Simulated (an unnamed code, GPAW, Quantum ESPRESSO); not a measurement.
# Bands by layer and vacuum level of the (001) face of ScSi2 (slab Sc3Si4), part 4 of 7

Aim: the bands that angle-resolved photoemission would see on the (001) face of ScSi2 (slab Sc3Si4), and the vacuum level.

unnamed code, Quantum ESPRESSO 7.5 and GPAW 26.7.0; DFT, PBEsol, plane-wave PAW, default files, scalar-relativistic (the session's first sound run).

So far, work function, upper face (eV): 3.89 in steps 2, 3 and 5.

**6. Projected DOS and spectra**

Level of this step: DFT, PBEsol, plane waves, ultrasoft GBRV pseudopotentials, scalar-relativistic (Quantum ESPRESSO).

projwfc.x splits the states by atom and shell, which the spectra need, since each shell has its own cross section.

The input, projwfc.in:

```
&projwfc
  prefix = 'pes'
  outdir = './tmp'
  filpdos = 'pes'
  ngauss = 0
  degauss = 0.01102
  DeltaE = 0.05
  Emin = -26.67
  Emax = 15.33
/
```

Command:

```
> OMP_NUM_THREADS=1 mpirun -n 4 projwfc.x -in projwfc.in > projwfc.out
```

Log:

```text
[banner, memory and clock lines left out]
Program PROJWFC v.7.5 starts

          URL

     ./tmp/pes.save/

     IMPORTANT: XC functional enforced from input :
     Exchange-correlation= PBESOL
                           (   1   4  10   8   0   0   0)
     Any further DFT definition will be discarded
     Please, verify this is what you really want

     Check: negative core charge=   -0.000002

     negative rho (up, down):  7.670E-04 0.000E+00

     Gaussian broadening (read from input): ngauss,degauss=   0    0.011020

     Calling projwave ....
     one sub-group per band group will be used

     linear algebra parallelized on   4 procs

  Problem Sizes
  natomwfc =           55
  nx       =           28
  nbnd     =           33
  nkstot   =           19
  npwx     =         1870
  nkb      =          126

     Atomic states used for projection
     (read from pseudopotential files):

     state #   1: atom   1 (Sc ), wfc  1 (l=0 m= 1)
     state #   2: atom   1 (Sc ), wfc  2 (l=1 m= 1)
     state #   3: atom   1 (Sc ), wfc  2 (l=1 m= 2)
     state #   4: atom   1 (Sc ), wfc  2 (l=1 m= 3)
     state #   5: atom   1 (Sc ), wfc  3 (l=0 m= 1)
     state #   6: atom   1 (Sc ), wfc  4 (l=2 m= 1)
     state #   7: atom   1 (Sc ), wfc  4 (l=2 m= 2)
     state #   8: atom   1 (Sc ), wfc  4 (l=2 m= 3)
     state #   9: atom   1 (Sc ), wfc  4 (l=2 m= 4)
     state #  10: atom   1 (Sc ), wfc  4 (l=2 m= 5)
     state #  11: atom   1 (Sc ), wfc  5 (l=1 m= 1)
     state #  12: atom   1 (Sc ), wfc  5 (l=1 m= 2)
     state #  13: atom   1 (Sc ), wfc  5 (l=1 m= 3)
     state #  14: atom   2 (Si ), wfc  1 (l=0 m= 1)
     state #  15: atom   2 (Si ), wfc  2 (l=1 m= 1)
     state #  16: atom   2 (Si ), wfc  2 (l=1 m= 2)
     state #  17: atom   2 (Si ), wfc  2 (l=1 m= 3)
     state #  18: atom   3 (Si ), wfc  1 (l=0 m= 1)
     state #  19: atom   3 (Si ), wfc  2 (l=1 m= 1)
     state #  20: atom   3 (Si ), wfc  2 (l=1 m= 2)
     state #  21: atom   3 (Si ), wfc  2 (l=1 m= 3)
     state #  22: atom   4 (Sc ), wfc  1 (l=0 m= 1)
     state #  23: atom   4 (Sc ), wfc  2 (l=1 m= 1)
     state #  24: atom   4 (Sc ), wfc  2 (l=1 m= 2)
[...]
state #  35: atom   5 (Si ), wfc  1 (l=0 m= 1)
     state #  36: atom   5 (Si ), wfc  2 (l=1 m= 1)
     state #  37: atom   5 (Si ), wfc  2 (l=1 m= 2)
     state #  38: atom   5 (Si ), wfc  2 (l=1 m= 3)
     state #  39: atom   6 (Si ), wfc  1 (l=0 m= 1)
     state #  40: atom   6 (Si ), wfc  2 (l=1 m= 1)
     state #  41: atom   6 (Si ), wfc  2 (l=1 m= 2)
     state #  42: atom   6 (Si ), wfc  2 (l=1 m= 3)
[...]
state #  48: atom   7 (Sc ), wfc  4 (l=2 m= 1)
     state #  49: atom   7 (Sc ), wfc  4 (l=2 m= 2)
     state #  50: atom   7 (Sc ), wfc  4 (l=2 m= 3)
     state #  51: atom   7 (Sc ), wfc  4 (l=2 m= 4)
     state #  52: atom   7 (Sc ), wfc  4 (l=2 m= 5)
     state #  53: atom   7 (Sc ), wfc  5 (l=1 m= 1)
     state #  54: atom   7 (Sc ), wfc  5 (l=1 m= 2)
     state #  55: atom   7 (Sc ), wfc  5 (l=1 m= 3)

 k =   0.0000000000  0.0000000000  0.0000000000
==== e(   1) =   -46.31911 eV ====
     psi = 0.481*[#   1]+0.481*[#  43]+0.006*[#  26]+0.006*[#  15]+0.006*[#  19]
          +0.006*[#  36]+0.006*[#  40]+0.002*[#   5]+0.002*[#  47]
    |psi|^2 = 1.000
==== e(   2) =   -46.31910 eV ====
     psi = 0.470*[#   1]+0.470*[#  43]+0.028*[#  32]+0.007*[#  15]+0.007*[#  19]
          +0.007*[#  36]+0.007*[#  40]
    |psi|^2 = 1.000
==== e(   3) =   -45.82817 eV ====
     psi = 0.934*[#  22]+0.010*[#  15]+0.010*[#  19]+0.010*[#  36]+0.010*[#  40]
          +0.008*[#  11]+0.008*[#  53]+0.004*[#   5]+0.004*[#  47]+0.001*[#  27]

    |psi|^2 = 1.000
==== e(   4) =   -25.19287 eV ====
     psi = 0.485*[#   2]+0.485*[#  44]+0.013*[#  32]+0.007*[#  23]+0.001*[#  11]
          +0.001*[#  53]
    |psi|^2 = 1.000
==== e(   5) =   -25.18911 eV ====
     psi = 0.493*[#   2]+0.493*[#  44]+0.003*[#  26]+0.001*[#  11]+0.001*[#  53]
          +0.001*[#  14]+0.001*[#  18]+0.001*[#  35]+0.001*[#  39]
    |psi|^2 = 1.000
==== e(   6) =   -24.97840 eV ====
     psi = 0.247*[#   3]+0.247*[#   4]+0.247*[#  45]+0.247*[#  46]+0.002*[#  12]
          +0.002*[#  13]+0.002*[#  54]+0.002*[#  55]
    |psi|^2 = 1.000
==== e(   7) =   -24.97840 eV ====
     psi = 0.247*[#   3]+0.247*[#   4]+0.247*[#  45]+0.247*[#  46]+0.002*[#  12]
          +0.002*[#  13]+0.002*[#  54]+0.002*[#  55]
    |psi|^2 = 1.000
==== e(   8) =   -24.97836 eV ====
     psi = 0.247*[#   3]+0.247*[#   4]+0.247*[#  45]+0.247*[#  46]+0.002*[#  12]
          +0.002*[#  13]+0.002*[#  54]+0.002*[#  55]
    |psi|^2 = 1.000
==== e(   9) =   -24.97836 eV ====
     psi = 0.247*[#   3]+0.247*[#   4]+0.247*[#  45]+0.247*[#  46]+0.002*[#  12]
          +0.002*[#  13]+0.002*[#  54]+0.002*[#  55]
    |psi|^2 = 1.000
==== e(  10) =   -24.67610 eV ====
     psi = 0.961*[#  23]+0.004*[#  11]+0.004*[#  53]+0.004*[#   2]+0.004*[#  44]
          +0.003*[#  15]+0.003*[#  19]+0.003*[#  36]+0.003*[#  40]+0.002*[#   5]
          +0.002*[#  47]+0.001*[#  14]+0.001*[#  18]+0.001*[#  35]+0.001*[#  39]

    |psi|^2 = 1.000
==== e(  11) =   -24.55981 eV ====
     psi = 0.495*[#  24]+0.495*[#  25]+0.004*[#  33]+0.004*[#  34]
    |psi|^2 = 1.000
==== e(  12) =   -24.55981 eV ====
     psi = 0.495*[#  24]+0.495*[#  25]+0.004*[#  33]+0.004*[#  34]
    |psi|^2 = 1.000
==== e(  13) =   -10.26831 eV ====
     psi = 0.163*[#  26]+0.138*[#  14]+0.138*[#  18]+0.138*[#  35]+0.138*[#  39]
          +0.063*[#  11]+0.063*[#  53]+0.060*[#   5]+0.060*[#  47]+0.015*[#  22]
          +0.004*[#  27]+0.004*[#   2]+0.004*[#  44]+0.003*[#   1]+0.003*[#  43]
          +0.001*[#   6]+0.001*[#  48]
    |psi|^2 = 0.998
==== e(  14) =    -9.76774 eV ====
     psi = 0.279*[#  32]+0.120*[#  14]+0.120*[#  18]+0.120*[#  35]+0.120*[#  39]
          +0.049*[#  11]+0.049*[#  53]+0.048*[#   5]+0.048*[#  47]+0.014*[#  23]
          +0.006*[#   1]+0.006*[#  43]+0.005*[#   2]+0.005*[#  44]
    |psi|^2 = 0.997
==== e(  15) =    -3.39145 eV ====
     psi = 0.176*[#  15]+0.176*[#  19]+0.176*[#  36]+0.176*[#  40]+0.089*[#  26]
          +0.048*[#   5]+0.048*[#  47]+0.034*[#  27]+0.024*[#  22]+0.011*[#   6]
          +0.011*[#  48]+0.010*[#   1]+0.010*[#  43]+0.002*[#  14]+0.002*[#  18]
          +0.002*[#  35]+0.002*[#  39]
    |psi|^2 = 0.999
==== e(  16) =    -1.78784 eV ====
     psi = 0.168*[#  15]+0.168*[#  19]+0.168*[#  36]+0.168*[#  40]+0.088*[#   5]
          +0.088*[#  47]+0.041*[#   6]+0.041*[#  48]+0.023*[#  32]+0.009*[#   1]
          +0.009*[#  43]+0.007*[#  23]+0.004*[#  11]+0.004*[#  53]+0.002*[#  14]
          +0.002*[#  18]+0.002*[#  35]+0.002*[#  39]
    |psi|^2 = 0.996
[...]
+0.001*[#  48]
[...]
+0.002*[#  42]+0.002*[#  28]+0.002*[#  29]
[...]
+0.002*[#  18]+0.002*[#  35]+0.002*[#  39]
[...]
+0.003*[#  14]+0.003*[#  18]+0.003*[#  35]+0.003*[#  39]
[...]
+0.003*[#  49]+0.003*[#  50]+0.001*[#  33]+0.001*[#  34]
[...]
+0.005*[#  49]+0.005*[#  50]
[...]
+0.002*[#  47]
[...]
+0.003*[#  54]+0.003*[#  55]
[...]
+0.001*[#  52]
[...]
+0.003*[#   9]+0.003*[#  10]+0.003*[#  51]+0.003*[#  52]
[...]
+0.003*[#  35]+0.003*[#  39]+0.001*[#  30]+0.001*[#  31]
[...]
+0.001*[#  35]+0.001*[#  39]
[...]
+0.003*[#  54]+0.003*[#  55]
[...]
+0.002*[#  48]
[...]
k =   0.0000000000  0.1924500897  0.0000000000
[...]
+0.005*[#  40]
[...]
psi = 0.486*[#   2]+0.486*[#  44]+0.009*[#  32]+0.007*[#  23]
[...]
+0.001*[#  47]
[...]
+0.001*[#   5]+0.001*[#  47]
[...]
+0.002*[#  15]+0.002*[#  19]+0.002*[#  36]+0.002*[#  40]
[...]
+0.001*[#  36]+0.001*[#  40]
[...]
psi = 0.494*[#  24]+0.494*[#  25]+0.004*[#  33]+0.004*[#  34]
[...]
+0.002*[#  49]+0.002*[#  50]+0.001*[#   6]+0.001*[#  48]
[...]
+0.001*[#  24]+0.001*[#  25]+0.001*[#  49]+0.001*[#  50]
[...]
+0.001*[#  54]+0.001*[#  55]
[...]
+0.001*[#  12]+0.001*[#  13]+0.001*[#  54]+0.001*[#  55]
[...]
+0.002*[#  54]+0.002*[#  55]
[...]
+0.003*[#  51]+0.003*[#  52]+0.001*[#   1]+0.001*[#  43]
[...]
+0.005*[#  54]+0.005*[#  55]+0.002*[#   6]+0.002*[#  48]
[...]
+0.001*[#  29]
[...]
k =   0.0000000000  0.2886751346  0.0000000000
[...]
psi = 0.487*[#   2]+0.487*[#  44]+0.006*[#  23]+0.005*[#  32]
[...]
psi = 0.491*[#   2]+0.491*[#  44]+0.002*[#  33]+0.002*[#  34]
[...]
psi = 0.494*[#  24]+0.494*[#  25]+0.004*[#  33]+0.004*[#  34]
[...]
+0.001*[#  42]
[...]
+0.001*[#  25]
[...]
k =   0.0000000000  0.3849001794  0.0000000000
[...]
psi = 0.491*[#   2]+0.491*[#  44]+0.001*[#  33]+0.001*[#  34]
[...]
psi = 0.493*[#  24]+0.493*[#  25]+0.004*[#  33]+0.004*[#  34]
[...]
k =   0.0000000000  0.4811252243  0.0000000000
[...]
psi = 0.493*[#  24]+0.493*[#  25]+0.004*[#  33]+0.004*[#  34]
[...]
k =   0.0000000000 -0.5773502692  0.0000000000
[...]
psi = 0.493*[#  24]+0.493*[#  25]+0.004*[#  33]+0.004*[#  34]
[...]
k =   0.0833333333  0.1443375673  0.0000000000
[...]
psi = 0.486*[#   2]+0.486*[#  44]+0.010*[#  32]+0.007*[#  23]
[...]
psi = 0.492*[#   2]+0.492*[#  44]+0.001*[#  26]
[...]
+0.001*[#  47]
[...]
+0.001*[#  47]
[...]
psi = 0.494*[#  24]+0.494*[#  25]+0.004*[#  33]+0.004*[#  34]
[...]
+0.001*[#  49]+0.001*[#  50]+0.001*[#   6]+0.001*[#  48]
[...]
+0.003*[#  35]+0.003*[#  39]+0.002*[#  11]+0.002*[#  53]
[...]
+0.004*[#  49]+0.004*[#  50]+0.002*[#  33]+0.002*[#  34]
[...]
+0.006*[#  49]+0.006*[#  50]
[...]
+0.004*[#  34]+0.002*[#   6]+0.002*[#  48]+0.001*[#  14]+0.
[... cut ...]
4]+0.010*[#   5]+0.010*[#  47]+0.009*[#   7]+0.009*[#   8]
[...]
+0.002*[#  25]+0.002*[#  43]+0.002*[#  11]+0.002*[#  53]
[...]
+0.007*[#  50]+0.003*[#  26]+0.001*[#   1]+0.001*[#  43]
[...]
+0.011*[#  55]+0.011*[#  28]+0.011*[#  29]
[...]
+0.003*[#  29]
[...]
+0.002*[#  39]+0.001*[#  22]
[...]
+0.002*[#  15]+0.002*[#  19]+0.002*[#  36]+0.002*[#  40]
[...]
+0.003*[#  18]+0.003*[#  35]+0.003*[#  39]
[...]
k =   0.1666666667  0.3849001794  0.0000000000
[...]
+0.001*[#  40]
[...]
+0.002*[#  41]+0.002*[#  42]+0.002*[#  53]
[...]
+0.001*[#  42]
[...]
+0.001*[#  41]+0.001*[#  42]
[...]
+0.002*[#  44]
[...]
+0.001*[#  13]+0.001*[#  54]+0.001*[#  55]
[...]
+0.001*[#  13]+0.001*[#  54]+0.001*[#  55]
[...]
+0.003*[#  40]+0.001*[#  11]+0.001*[#  26]+0.001*[#  53]
[...]
+0.002*[#  42]+0.001*[#  32]
[...]
psi = 0.493*[#  24]+0.493*[#  25]+0.002*[#  33]+0.002*[#  34]
[...]
+0.001*[#  46]
[...]
+0.001*[#  46]
[...]
+0.002*[#  26]+0.001*[#  27]
[...]
+0.002*[#  55]+0.002*[#  32]
[...]
+0.002*[#  54]+0.002*[#  55]
    |psi|^2 = 0.996
==== e(  18) =    -2.21655 eV ====
     psi = 0.099*[#  16]+0.099*[#  17]+0.099*[#  20]+0.099*[#  21]+0.099*[#  37]
[...]
|psi|^2 = 0.996
==== e(  19) =    -1.59039 eV ====
     psi = 0.159*[#  15]+0.159*[#  19]+0.159*[#  36]+0.159*[#  40]+0.052*[#  33]
[...]
+0.001*[#   4]+0.001*[#  45]+0.001*[#  46]
    |psi|^2 = 0.996
==== e(  20) =    -0.45777 eV ====
     psi = 0.159*[#  15]+0.159*[#  19]+0.159*[#  36]+0.159*[#  40]+0.046*[#  28]
[...]
+0.001*[#  38]+0.001*[#  41]+0.001*[#  42]
    |psi|^2 = 0.994
==== e(  21) =     1.13428 eV ====
     psi = 0.129*[#  30]+0.129*[#  31]+0.109*[#  15]+0.109*[#  19]+0.109*[#  36]
[...]
+0.003*[#  26]+0.002*[#   5]+0.002*[#  47]+0.001*[#  27]
    |psi|^2 = 0.984
==== e(  22) =     1.98307 eV ====
     psi = 0.094*[#   9]+0.094*[#  10]+0.094*[#  51]+0.094*[#  52]+0.089*[#  28]
[...]
+0.001*[#  11]+0.001*[#  53]
    |psi|^2 = 0.975
==== e(  23) =     2.31894 eV ====
     psi = 0.180*[#  27]+0.079*[#   6]+0.079*[#  48]+0.036*[#  30]+0.036*[#  31]
[...]
|psi|^2 = 0.948
==== e(  24) =     3.15218 eV ====
     psi = 0.084*[#   7]+0.084*[#   8]+0.084*[#  49]+0.084*[#  50]+0.048*[#  12]
[...]
+0.028*[#  53]+0.024*[#   9]+0.024*[#  10]+0.024*[#  51]+0.024*[#  52]
          +0.007*[#  15]+0.007*[#  19]+0.007*[#  36]+0.007*[#  40]+0.003*[#  32]
          +0.002*[#  16]+0.002*[#  17]+0.002*[#  20]+0.002*[#  21]+0.002*[#  37]
          +0.002*[#  38]+0.002*[#  41]+0.002*[#  42]
    |psi|^2 = 0.978
==== e(  25) =     3.22485 eV ====
     psi = 0.079*[#   7]+0.079*[#   8]+0.079*[#  49]+0.079*[#  50]+0.052*[#   9]
          +0.052*[#  10]+0.052*[#  51]+0.052*[#  52]+0.041*[#  12]+0.041*[#  13]
          +0.041*[#  54]+0.041*[#  55]+0.035*[#   5]+0.035*[#  47]+0.017*[#  30]
          +0.017*[#  31]+0.013*[#  14]+0.013*[#  18]+0.013*[#  35]+0.013*[#  39]
          +0.012*[#  11]+0.012*[#  53]+0.011*[#  16]+0.011*[#  17]+0.011*[#  20]
          +0.011*[#  21]+0.011*[#  37]+0.011*[#  38]+0.011*[#  41]+0.011*[#  42]
          +0.007*[#  33]+0.007*[#  3
```

Numbers from this step:

```yaml
share_of_occupied_states_in_no_projected_shell: 0.008 of the occupied states in the window
dos_at_the_fermi_level: 4.814 states/eV/cell
```

The DOS has structure finer than the step of the table below, so its rows give means over 1 eV, whole bins alone (the curve runs from -30.0 to 1.43 eV). Peaks (eV: height): total -28.4: 35.0, -28.0: 20.8, 0.3: 7.53; Si 3p -5.9: 1.79, -4.8: 2.86, -4.3: 2.57, -3.8: 2.43; Sc 3d -1.9: 2.19, -1.0: 1.92, 0.3: 4.67, 1.1: 5.41; Si 3s -12.9: 0.624, -12.5: 0.696, -11.6: 0.648, -11.0: 1.13; Sc 4p -12.5: 0.423, -0.5: 1.29, 0.3: 1.45, 1.2: 0.558.

Table of DOS by E, zero at the Fermi level; means over each step; values in states/eV/cell:

```csv
E (eV),total,Si 3p,Sc 3d,Si 3s,Sc 4p,Sc 4s,Sc 3p
-29,3.10,0.0287,0.00128,0.00371,0.0118,0.00185,3.05
-28,14.9,0.144,0.00763,0.0138,0.0711,0.00950,14.7
-27,0.00124,8.9e-6,0,0,7.3e-6,0,0.00122
-26,0,0,0,0,0,0,0
-25,0,0,0,0,0,0,0
-24,0,0,0,0,0,0,0
-23,0,0,0,0,0,0,0
-22,0,0,0,0,0,0,0
-21,0,0,0,0,0,0,0
-20,0,0,0,0,0,0,0
-19,0,0,0,0,0,0,0
-18,0,0,0,0,0,0,0
-17,0,0,0,0,0,0,0
-16,0,0,0,0,0,0,0
-15,0,0,0,0,0,0,0
-14,0.0577,0.00144,4.9e-4,0.0307,0.00947,0.0155,0
-13,0.887,0.0754,0.0169,0.425,0.250,0.118,0
-12,1.28,0.243,0.0644,0.584,0.309,0.0728,0
-11,1.45,0.386,0.126,0.663,0.247,0.0227,0
-10,0.468,0.171,0.0456,0.195,0.0478,0.00571,0
-9,1.36,0.691,0.113,0.447,0.0715,0.0290,0
-8,0.904,0.495,0.0907,0.278,0.0280,0.00967,0
-7,0.986,0.655,0.0920,0.166,0.0268,0.0431,0
-6,2.02,1.46,0.178,0.149,0.104,0.119,0
-5,2.89,2.15,0.318,0.0971,0.175,0.137,0
-4,2.78,2.00,0.384,0.0293,0.274,0.0758,0
-3,1.87,1.08,0.565,0.0130,0.146,0.0460,0
-2,2.80,0.810,1.45,0.138,0.203,0.105,0
-1,2.82,0.632,1.44,0.161,0.303,0.193,0
0,5.72,0.710,3.20,0.277,1.03,0.317,0
```

Maxima picked by a test of local sharpness, so broad peaks and shoulders can be missing; peaks within 0.45 eV of a curve's cut are left out. Valence peaks, by row:

```csv
photon energy (eV),binding energy (eV),height (% of the maximum within 13 eV),main shell,its share (%)
21.2,10.75,4.015,Sc 3d,79.52
21.2,3.195,23.9,Sc 3d,91.07
21.2,1.845,69.62,Sc 3d,97.55
21.2,0.2954,100,Sc 3d,97.6
150,28.35,254.5,Sc 3p,99.83
150,11.05,9.685,Sc 3d,32.81
150,8.845,9.725,Sc 3d,34.63
150,3.245,25.71,Sc 3d,65.32
150,1.845,64.83,Sc 3d,88.83
150,0.2954,100,Sc 3d,89.68
1487,28.3,1359,Sc 3p,99.88
1487,11.15,62.33,Si 3s,74.25
1487,8.945,49.44,Si 3s,65
1487,5.795,48.54,Si 3p,49.75
1487,4.845,59.16,Si 3p,60.45
1487,1.895,59.01,Sc 3d,33.67
1487,0.3954,100,Si 3s,30.15
5415,28.25,956.8,Sc 3p,99.84
5415,11.2,78.86,Si 3s,85.92
5415,8.995,57.71,Si 3s,81.77
5415,5.845,42.37,Si 3s,47.68
5415,4.895,44.41,Si 3p,38.37
5415,1.895,43.58,Si 3s,47.07
5415,0.3954,100,Si 3s,44.21
5950,28.25,911.1,Sc 3p,99.84
5950,11.2,78.96,Si 3s,86.48
5950,8.995,57.57,Si 3s,82.6
5950,5.845,41.67,Si 3s,48.85
5950,4.895,43.26,Si 3p,36.5
5950,1.895,42.81,Si 3s,48.28
5950,0.3954,100,Si 3s,44.55
```

Spectra as before, but with a recipe of its own (widths, and in some runs the light), which changes peak heights and what is resolved: Gaussian 0.35 eV, Lorentzian 0.05 eV plus 0.08 times the binding energy, unpolarised light, analyser at 45°, emission 75° from the normal, Fermi edge at 20 K; some photon energies differ too.

(Part 4 of 7 ends here.)

[Logs are printed without paths, hosts, clocks, repeated set-up lines and the standing remarks that a program may print on its own settings, such as how far it seeks lower states.]

[Hosts, paths, dates, database ids (printed as entryN), source tags and the programs' standing remarks are cut or masked in the printed files.]

[Maps of the electrostatic potential energy from the unnamed code leave out the sawtooth potential of an applied field or a dipole correction, so their vacuum need not be flat; work functions include it.]
